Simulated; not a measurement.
## TiTe2: the spin part of the Knight shift

Wanted: spin susceptibility and spin part of the Knight shift of TiTe2, from the response to a Zeeman field.

Method: DFT, PBE, plane-wave PAW, default files (PAW set soft_2), collinear spin, scalar-relativistic.

**1. Set-up**

It takes space group P-3m1 (No. 164, trigonal). The conventional cell has a = 3.777 Å, b = 3.777 Å, c = 6.498 Å, α = 90.00°, β = 90.00°, γ = 120.00°. Nearest to Te lie 3 Ti at 2.77 Å. Nearest to Ti lie 6 Te at 2.77 Å. Farther neighbours and most contacts between anions are not listed.

Structure file:

```cif
data_structure
_symmetry_space_group_name_H-M 'P-3m1'
_symmetry_Int_Tables_number 164
_cell_length_a 3.7770
_cell_length_b 3.7770
_cell_length_c 6.4980
_cell_angle_alpha 90.000
_cell_angle_beta 90.000
_cell_angle_gamma 120.000
_cell_volume 80.28
loop_
_atom_site_label
_atom_site_type_symbol
_atom_site_symmetry_multiplicity
_atom_site_Wyckoff_symbol
_atom_site_fract_x
_atom_site_fract_y
_atom_site_fract_z
_atom_site_occupancy
Te1 Te 2 d 0.33333 0.66667 0.73720 1
Ti1 Ti 1 a 0.00000 0.00000 0.00000 1
```

The cell is an entry of the Crystallography Open Database; it need not be the form that is stable at ambient conditions.

**2. Applying a field to the spins**

A field acting on the spins alone polarises the electrons at the Fermi level, and through exchange the cores. The spin density that this leaves at a nucleus gives the contact field (2μ₀/3) μB ρ_s, and its ratio to B is the isotropic contact shift K; the spin-dipolar anisotropy is not included. The field, 300 T, is far above laboratory fields so that the moment stands clear of numerical noise; it splits the spins by 35 meV, against a smearing of 50 meV. The net moment comes from states near the Fermi level, so the mesh must be dense.

Contents of input.yaml:

```yaml
crystal:
  lattice:
    - [3.777, 0.0, 0.0]
    - [-1.8885, 3.2709779501, 0.0]
    - [0.0, 0.0, 6.498]
  atoms:
    - { symbol: Te, position: [0.3333333333, 0.6666666667, 0.7372] }
    - { symbol: Te, position: [0.6666666667, 0.3333333333, 0.2628] }
    - { symbol: Ti, position: [0.0, 0.0, 0.0] }
kpoints:
  mp_grid: { grid: [13, 13, 7] }
scf:
  lower_state_search: "off"
  occupations: { method: fermi_dirac, width: 0.05 }
  convergence: { dr2_threshold: 1.0e-10 }
hamiltonian:
  xc: pbe
output:
  efg: { contact_densities: true, quadrupole_moments_barn: { Ti: 0.302 } }
  forces: false
  dos: { de: 0.02 }
  write_density: true
  write_potential: true
  elf: true
  volumetric_format: npy
magnetization:
  spin_polarized: true
  magnetic_field: 300
```

Run with:

```sh
> dft run input.yaml --threads 4 --pin off --max-ram 8192MiB --backend cpu --events-out ev --progress --plain --runs-dir out
```

Numbers of over 12 decimals in the logs are rounded to 6 here.

What it wrote:

```text
[a pick of lines, long numbers rounded; other set-up, energy and force rows are left out]
Functional definition: PBE
Basis set: ecut = 420 eV, 1581 PW (Γ)
Symmetry: 12 space group operations
k-points: 126 of 1183
SCF iter   1: F=—  HF=-16464.664396 eV  |F-HF|=—  |Δ(HF+E_count)|=         —  Δρ=6.71e-2 (↑6.71e-2 ↓6.57e-2)  dr2=4.09e1  dr2_m=5.26e-4  M=0.049 μB ∫|m|=0.049 μB  β_m=1.00  ethr=3.10e-3  ⟨swp⟩=6.1  Hψ=32726  notcnv=0
preconditioner: auto → Kerker (q_TF=auto, 2.468 Å⁻¹)  [metal: Δε(μ)=0.005 eV  Ē_g=5.531 eV  σ=0.050 eV  W_gap=0.03  n_scr=22 (ndim 8)  ℏωp=16.6 eV  f_vac=0.003  D(μ)=2.81/eV (n_scr^D=22)]
SCF iter   2: F=—  HF=-16462.402317 eV  |F-HF|=—  |Δ(HF+E_count)|=    2.26e0  Δρ=2.50e-2 (↑2.50e-2 ↓2.46e-2)  dr2=2.54e0  dr2_m=7.27e-5  M=0.027 μB ∫|m|=0.027 μB  β_m=0.30  ethr=3.10e-3  ⟨swp⟩=3.8  Hψ=16980  notcnv=0  defer=12
SCF iter   3: F=—  HF=-16462.069031 eV  |F-HF|=—  |Δ(HF+E_count)|=   3.33e-1  Δρ=1.33e-2 (↑1.33e-2 ↓1.33e-2)  dr2=1.64e0  dr2_m=7.72e-6  M=0.037 μB ∫|m|=0.037 μB  β_m=0.30  ethr=3.10e-3  ⟨swp⟩=2.3  Hψ=9556  notcnv=0
SCF iter   4: F=—  HF=-16461.885971 eV  |F-HF|=—  |Δ(HF+E_count)|=   1.83e-1  Δρ=1.98e-2 (↑1.98e-2 ↓1.91e-2)  dr2=2.02e0  dr2_m=1.33e-4  M=0.050 μB ∫|m|=0.050 μB  β_m=0.30  ethr=3.10e-3  ⟨swp⟩=3.1  Hψ=14728  notcnv=0
SCF iter   5: F=—  HF=-16458.102861 eV  |F-HF|=—  |Δ(HF+E_count)|=    3.78e0  Δρ=7.56e-2 (↑7.56e-2 ↓3.37e-2)  dr2=4.06e0  dr2_m=2.01e0  M=3.742 μB ∫|m|=3.742 μB  ethr=3.10e-3  ⟨swp⟩=2.6  Hψ=9774  notcnv=0
SCF iter   6: F=—  HF=-16460.917540 eV  |F-HF|=—  |Δ(HF+E_count)|=         —  Δρ=3.74e-2 (↑3.09e-2 ↓3.74e-2)  dr2=1.25e-1  dr2_m=8.48e-1  M=0.839 μB ∫|m|=0.961 μB  β_m=0.30  ethr=3.10e-3  ⟨swp⟩=2.0  Hψ=8779  notcnv=0  defer=46
SCF iter   7: F=—  HF=-16461.221343 eV  |F-HF|=—  |Δ(HF+E_count)|=   3.04e-1  Δρ=2.98e-2 (↑2.98e-2 ↓2.77e-2)  dr2=6.13e-2  dr2_m=6.01e-1  M=0.565 μB ∫|m|=0.755 μB  β_m=0.30  ethr=2.83e-4  ⟨swp⟩=2.0  Hψ=8862  notcnv=0  defer=47
SCF iter   8: F=—  HF=-16461.409559 eV  |F-HF|=—  |Δ(HF+E_count)|=   1.88e-1  Δρ=2.23e-2 (↑2.23e-2 ↓2.12e-2)  dr2=3.79e-2  dr2_m=3.44e-1  M=0.477 μB ∫|m|=0.683 μB  β_m=0.30  ethr=1.39e-4  ⟨swp⟩=2.0  Hψ=7995  notcnv=0  defer=47
SCF iter   9: F=—  HF=-16461.535462 eV  |F-HF|=—  |Δ(HF+E_count)|=   1.26e-1  Δρ=1.93e-2 (↑1.12e-2 ↓1.93e-2)  dr2=2.45e-1  dr2_m=1.59e-1  M=0.475 μB ∫|m|=0.687 μB  β_m=0.30  ethr=8.62e-5  ⟨swp⟩=3.8  Hψ=13672  notcnv=0  defer=48
SCF iter  10: F=—  HF=-16461.574285 eV  |F-HF|=—  |Δ(HF+E_count)|=   3.88e-2  Δρ=1.36e-2 (↑1.14e-2 ↓1.36e-2)  dr2=3.17e-2  dr2_m=1.14e-1  M=0.386 μB ∫|m|=0.593 μB  β_m=0.30  ethr=8.62e-5  ⟨swp⟩=2.0  Hψ=8810  notcnv=0  defer=48
[...]
SCF iter  14: F=—  HF=-16461.677014 eV  |F-HF|=—  |Δ(HF+E_count)|=   3.02e-3  Δρ=4.04e-4 (↑4.01e-4 ↓4.04e-4)  dr2=2.81e-5  dr2_m=1.17e-4  M=0.055 μB ∫|m|=0.091 μB  β_m=0.91  ethr=9.60e-7  ⟨swp⟩=2.8  Hψ=13109  notcnv=0  defer=16
SCF iter  15: F=—  HF=-16461.677282 eV  |F-HF|=—  |Δ(HF+E_count)|=   2.68e-4  Δρ=6.78e-5 (↑6.01e-5 ↓6.78e-5)  dr2=4.12e-6  dr2_m=2.52e-6  M=0.040 μB ∫|m|=0.049 μB  β_m=0.96  ethr=6.38e-8  ⟨swp⟩=3.0  Hψ=13820  notcnv=0  defer=16
SCF iter  16: F=—  HF=-16461.677140 eV  |F-HF|=—  |Δ(HF+E_count)|=         —  Δρ=3.80e-4 (↑3.69e-4 ↓3.80e-4)  dr2=6.16e-7  dr2_m=1.03e-4  M=0.023 μB ∫|m|=0.023 μB  β_m=0.96  ethr=9.36e-9  ⟨swp⟩=6.9  Hψ=25534  notcnv=0
SCF iter  17: F=—  HF=-16461.677229 eV  |F-HF|=—  |Δ(HF+E_count)|=   8.98e-5  Δρ=2.35e-4 (↑2.35e-4 ↓1.99e-4)  dr2=2.46e-6  dr2_m=3.46e-5  M=0.029 μB ∫|m|=0.029 μB  β_m=0.82  ethr=1.40e-9  ⟨swp⟩=3.0  Hψ=15512  notcnv=0
SCF iter  18: F=—  HF=-16461.677283 eV  |F-HF|=—  |Δ(HF+E_count)|=   5.34e-5  Δρ=1.74e-4 (↑2.90e-5 ↓1.74e-4)  dr2=5.29e-5  dr2_m=4.83e-6  M=0.036 μB ∫|m|=0.038 μB  β_m=0.77  ethr=1.40e-9  ⟨swp⟩=3.4  Hψ=14449  notcnv=0
SCF iter  19: F=—  HF=-16461.677283 eV  |F-HF|=—  |Δ(HF+E_count)|=   6.52e-7  Δρ=6.20e-5 (↑6.20e-5 ↓2.86e-5)  dr2=2.68e-6  dr2_m=1.38e-6  M=0.038 μB ∫|m|=0.041 μB  β_m=0.89  ethr=1.40e-9  ⟨swp⟩=2.5  Hψ=13210  notcnv=0
SCF iter  20: F=—  HF=-16461.677286 eV  |F-HF|=—  |Δ(HF+E_count)|=   2.85e-6  Δρ=8.61e-6 (↑8.61e-6 ↓8.17e-6)  dr2=1.40e-8  dr2_m=4.92e-8  M=0.039 μB ∫|m|=0.045 μB  β_m=0.92  ethr=1.40e-9  ⟨swp⟩=2.7  Hψ=12781  notcnv=0
SCF iter  21: F=—  HF=-16461.677286 eV  |F-HF|=—  |Δ(HF+E_count)|=   8.77e-8  Δρ=1.78e-6 (↑1.78e-6 ↓1.58e-6)  dr2=9.76e-10  dr2_m=1.85e-9  M=0.039 μB ∫|m|=0.045 μB  β_m=0.95  ethr=3.19e-11  ⟨swp⟩=3.0  Hψ=13507  notcnv=0
SCF iter  22: F=—  HF=-16461.677286 eV  |F-HF|=—  |Δ(HF+E_count)|=   4.12e-9  Δρ=4.19e-7 (↑3.22e-7 ↓4.19e-7)  dr2=1.08e-10  dr2_m=9.21e-11  M=0.039 μB ∫|m|=0.045 μB  β_m=0.97  ethr=2.22e-12  ⟨swp⟩=2.0  Hψ=12503  notcnv=0
SCF iter  23: F=-16461.677286 eV  HF=-16461.677286 eV  |F-HF|=3.64e-12  |Δ(HF+E_count)|=  3.17e-10  Δρ=4.55e-8 (↑4.11e-8 ↓4.55e-8)  dr2=7.07e-12  dr2_m=7.07e-13  M=0.039 μB ∫|m|=0.045 μB  ethr=1.00e-12  ⟨swp⟩=3.1  Hψ=15435  notcnv=0
SCF converged after 23 iterations
Magnetization: 0.0394 μB (22.0197 up, 21.9803 down)
Absolute magnetization: 0.0456 μB (∫|ρ↑−ρ↓|, with the PAW one-centre terms)
Per-site moments (μB) at R_I (Å): [(-0.000694071, 1.142513), (-0.000694071, 1.142513), (0.031529, 1.142513)]
Free energy (F): -16461.677286 eV
Fermi energy:    10.291490 eV
--- PAW observables at the nuclei: V_zz in 10²¹ V/m², potentials from the cell's mean, atoms counted from 1 ---
  atom   1  Te V_zz =    -6.492347   η = 0.0000   by run symmetry: allowed
            electrostatic potential = -8649.247635 V   contact ρ = 1468737.324034 e/Å³   contact ρ_s (e/Å³): all electrons +0.026252, valence +0.027670
  atom   2  Te V_zz =    -6.492347   η = 0.0000   by run symmetry: allowed
            electrostatic potential = -8649.247635 V   contact ρ = 1468737.324034 e/Å³   contact ρ_s (e/Å³): all electrons +0.026252, valence +0.027670
  atom   3  Ti V_zz =    -2.932719   η = 0.0000   by run symmetry: allowed   C_q = -21.4157 MHz
            electrostatic potential = -2528.527189 V   contact ρ = 56782.793619 e/Å³   contact ρ_s (e/Å³): all electrons -0.000308, valence +0.060138
--- Band table (eV; the first three rows and the last of 252) ---
  k-point 0 ↑: bands = ["-47.2254", "-26.2599", "-26.2599", "-26.2558", "-26.2558", "-26.2355", "-26.2355", "-26.2338", "-26.2338", "-26.2255", "-26.2235", "-23.4767", "-23.4767", "-23.4471", "-2.1541", "-0.6494", "5.0291", "8.5696", "8.5696", "10.5891", "10.6325", "10.6325", "10.8249", "11.3208", "11.3208", "13.3059", "13.3059"]
  k-point 1 ↑: bands = ["-47.2254", "-26.2603", "-26.2603", "-26.2555", "-26.2555", "-26.2354", "-26.2354", "-26.2338", "-26.2338", "-26.2254", "-26.2236", "-23.4767", "-23.4767", "-23.4471", "-2.1007", "-0.7547", "5.2481", "8.5824", "8.5824", "9.9691", "10.6302", "10.6302", "11.0788", "11.2553", "11.2553", "13.3909", "13.3909"]
  k-point 2 ↑: bands = ["-47.2254", "-26.2611", "-26.2611", "-26.2549", "-26.2549", "-26.2351", "-26.2351", "-26.2339", "-26.2339", "-26.2251", "-26.2239", "-23.4767", "-23.4767", "-23.4471", "-1.9457", "-1.0187", "5.8469", "8.6122", "8.6122", "8.9681", "10.6256", "10.6256", "11.1195", "11.1195", "11.2100", "13.5736", "13.5736"]
  k-point 125 ↓: bands = ["-47.1568", "-26.2257", "-26.2188", "-26.2182", "-26.2156", "-26.2034", "-26.2028", "-26.2016", "-26.1990", "-26.1842", "-26.1841", "-23.4485", "-23.4409", "-23.3556", "-0.1147", "-0.0613", "6.1148", "6.2014", "6.7562", "7.2301", "8.5048", "8.6170", "11.1991", "11.2689", "11.4545", "13.0124", "13.4027"]
```

Run time: 13 s. Hardware: 4 threads of AMD EPYC 7B13 (Zen 3), shared host; peak memory 0.76 GiB.

The moment is 0.0394 μB a cell, a spin susceptibility of 24.4 × 10⁻⁶ emu per mole of atoms. With 7.769 T for 1 e/Å³:

```csv
site,nucleus,contact shift (ppm),from valence states,rest (mostly cores)
Te,125Te,680,717,-37
Ti,47Ti,-8.0,1560,-1570
```

The split depends on the files: semicore shells that they treat as valence count in the first part.

Spin density in the ac plane at fractional y = 0.000, with atoms of Ti within 0.2 Å of it.

Ten even steps from '0' (-0.03 × 1e-2 e/Å³) to '9' (2.66 × 1e-2 e/Å³), each cell a mean:
```
86210000000136
54200000000124
22100000000012
11000000000001
00000000000000
00000000000000
00000000000000
00000000000000
00000000000000
00000000000000
00000000000000
00000000000000
00000000000000
00000000000000
00000000000000
00000000000000
00000000000000
00000000000000
00000000000000
10000000000000
21100000000011
43100000000123
75200000000136
97310000000148
```
Columns run along a (3.8 Å), rows up along c (6.5 Å). Atoms in or near the plane, at fractional coordinates: Ti at (0.00, 0.00).

**3. Is the response linear?**

The shift is a ratio that holds only while the moment grows in step with the field, so the field is doubled.

Edit input.yaml of step 2 so:

```diff
@@ -20,9 +20,4 @@
   forces: false
-  dos: { de: 0.02 }
-  write_density: true
-  write_potential: true
-  elf: true
-  volumetric_format: npy
 magnetization:
   spin_polarized: true
-  magnetic_field: 300
+  magnetic_field: 600
```

What it wrote:

```text
[a pick of lines, long numbers rounded; other set-up, energy and force rows are left out]
[...]
Basis set: ecut = 420 eV, 1581 PW (Γ)
Symmetry: 12 space group operations
k-points: 126 of 1183
[...]
SCF converged after 22 iterations
Magnetization: 0.0773 μB (22.0386 up, 21.9614 down)
Absolute magnetization: 0.0887 μB (∫|ρ↑−ρ↓|, with the PAW one-centre terms)
Per-site moments (μB) at R_I (Å): [(-0.0011828, 1.142513), (-0.0011828, 1.142513), (0.061435, 1.142513)]
Free energy (F): -16461.678302 eV
Fermi energy:    10.288053 eV
[...]
atom   1  Te V_zz =    -6.463808   η = 0.0000   by run symmetry: allowed
[...]
atom   2  Te V_zz =    -6.463808   η = 0.0000   by run symmetry: allowed
[...]
atom   3  Ti V_zz =    -2.925332   η = 0.0000   by run symmetry: allowed   C_q = -21.3617 MHz
[...]
```

The job ended after 11 s (4 threads; peak memory 0.74 GiB; 39 s of CPU time).

The moment goes from 0.0394 to 0.0773 μB, a factor of 1.96, and the shift of Te from 680 to 652 ppm. The response is not linear at these fields: Te moves by -27 ppm, so the values depend on the field used.

**4. Other settings**

Each row names what differs in the settings from the first run, the PAW files staying the same unless named (PBE, default files (PAW set soft_2), mesh 13×13×7, fermi dirac smearing of 0.05 eV, cutoff 420 eV, 300 T). Shifts in ppm; times on 4 threads of AMD EPYC 7B13 (Zen 3), shared host.

```csv
run,time,χ_s (10⁻⁶ emu/mol),Te,Ti
first run,13 s,24.4,680,-8.0
mesh 5×5×3,2.3 s,26.0,2470,301
fermi dirac 0.15 eV,12 s,26.7,579,-167
fermi dirac 0.2 eV,14 s,27.1,629,-181
```

**5. Outcome**

```
125Te contact shift : 680 ppm
47Ti contact shift  : -8.0 ppm
spin susceptibility : 24.4 × 10⁻⁶ emu per mole of atoms
```

The spin part of the Knight shift is 680 ppm on Te and -8.0 ppm on Ti in the first run. For its size, with shifts under 60 ppm counted as 60, Ti moves most with the settings. Widening the smearing to 0.2 eV changes the shift of Ti by -173 ppm. No row of the table has a finer mesh on this cell, so the value may still hold a sampling error; the coarser mesh 5×5×3 differs by +309 ppm on Ti. Over the rows of this table on the first cell the shift spans 579 to 2470 ppm on Te and -181 to 301 ppm on Ti. On Ti the runs differ even in sign. On Ti the cores give a negative part that nearly cancels the valence part, as is usual where d states carry the induced moment. 1 further run of this session (failed, refused or on trial settings) is not shown. The orbital shift is left out; on d- and f-block metals such as Ti it can be large. Spin-orbit coupling is missing.

[Logs are printed without paths, hosts, clocks, repeated set-up lines and the standing remarks that a program may print on its own settings, such as how far it seeks lower states.]

[Hosts, paths, dates, database ids (printed as entryN), source tags and the programs' standing remarks are cut or masked in the printed files.]
